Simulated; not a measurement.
### Structural relaxation of glassy CaAl2SiO6 (130 atoms)

The cell holds 130 atoms: 26 Al, 13 Ca, 78 O and 13 Si. Its edges and angles: a = 11.866 Å, b = 11.958 Å, c = 12.110 Å, α = 88.5°, β = 92.2°, γ = 90.1°. 130 atoms (26 Al, 13 Ca, 78 O, 13 Si) placed at random at 2.9 g/cm^3, melted at 4500 K for 20 ps at fixed volume with the Morse and Coulomb pair potential with partial charges (Pedone, Malavasi, Menziani, Cormack and Segre, J. Phys. Chem. B 110, 11780 (2006)). Quenched from 4500 K to 300 K at 20 K/ps and fixed volume, held 5 ps.; then relaxed.

| Quantity | Value |
| --- | --- |
| method | Kohn-Sham DFT, PBE, PAW (set soft_2), plane waves |
| program | unnamed code |
| settings of one run | cutoff 420 eV, 1×1×1 k-mesh, fixed occupations, threads 4, repeats 1×1×1 |
| cost | 5 runs, 9.4 min in all on 4 threads of Arm Neoverse V2, shared host (the runs of this entry) |
| notes | One k-point samples the zone, so gaps and level spacings can miss the band edges. The highest filled and lowest empty levels differ by 3.71 eV (at Γ alone); a semilocal functional tends to put such gaps too low. In a disordered cell it changes from sample to sample, and tail or defect levels can set it. |
| energy change in the relaxation | -91.36 meV/atom |
| r.m.s. displacement | 0.411 Å |
| largest displacement | 1.148 Å |
| free energy per atom | -694.6365 eV/atom |
| pressure | -0.004415 GPa |
| r.m.s. force component | 0.01026 eV/Å |
| spacing of highest filled and lowest empty level | 3.709 eV |
| wall time of the 4 DFT runs | 9.4 min |

Relaxation lowers the energy by 91.4 meV/atom and moves atoms by 0.41 Å r.m.s.; the r.m.s. force component goes from 1.1 to 0.010 eV/Å, the pressure goes from 6.9 to -0.0044 GPa, and the gap from 3.39 to 3.71 eV. Displacements are taken in the final cell, so they leave out its strain. By the final cutoffs 15 of 248 bonded pairs parted and 8 joined. The cell grew by 5.6 % in volume.

[Hosts, paths, dates, database ids (printed as entryN), source tags and the programs' standing remarks are cut or masked in the printed files.]
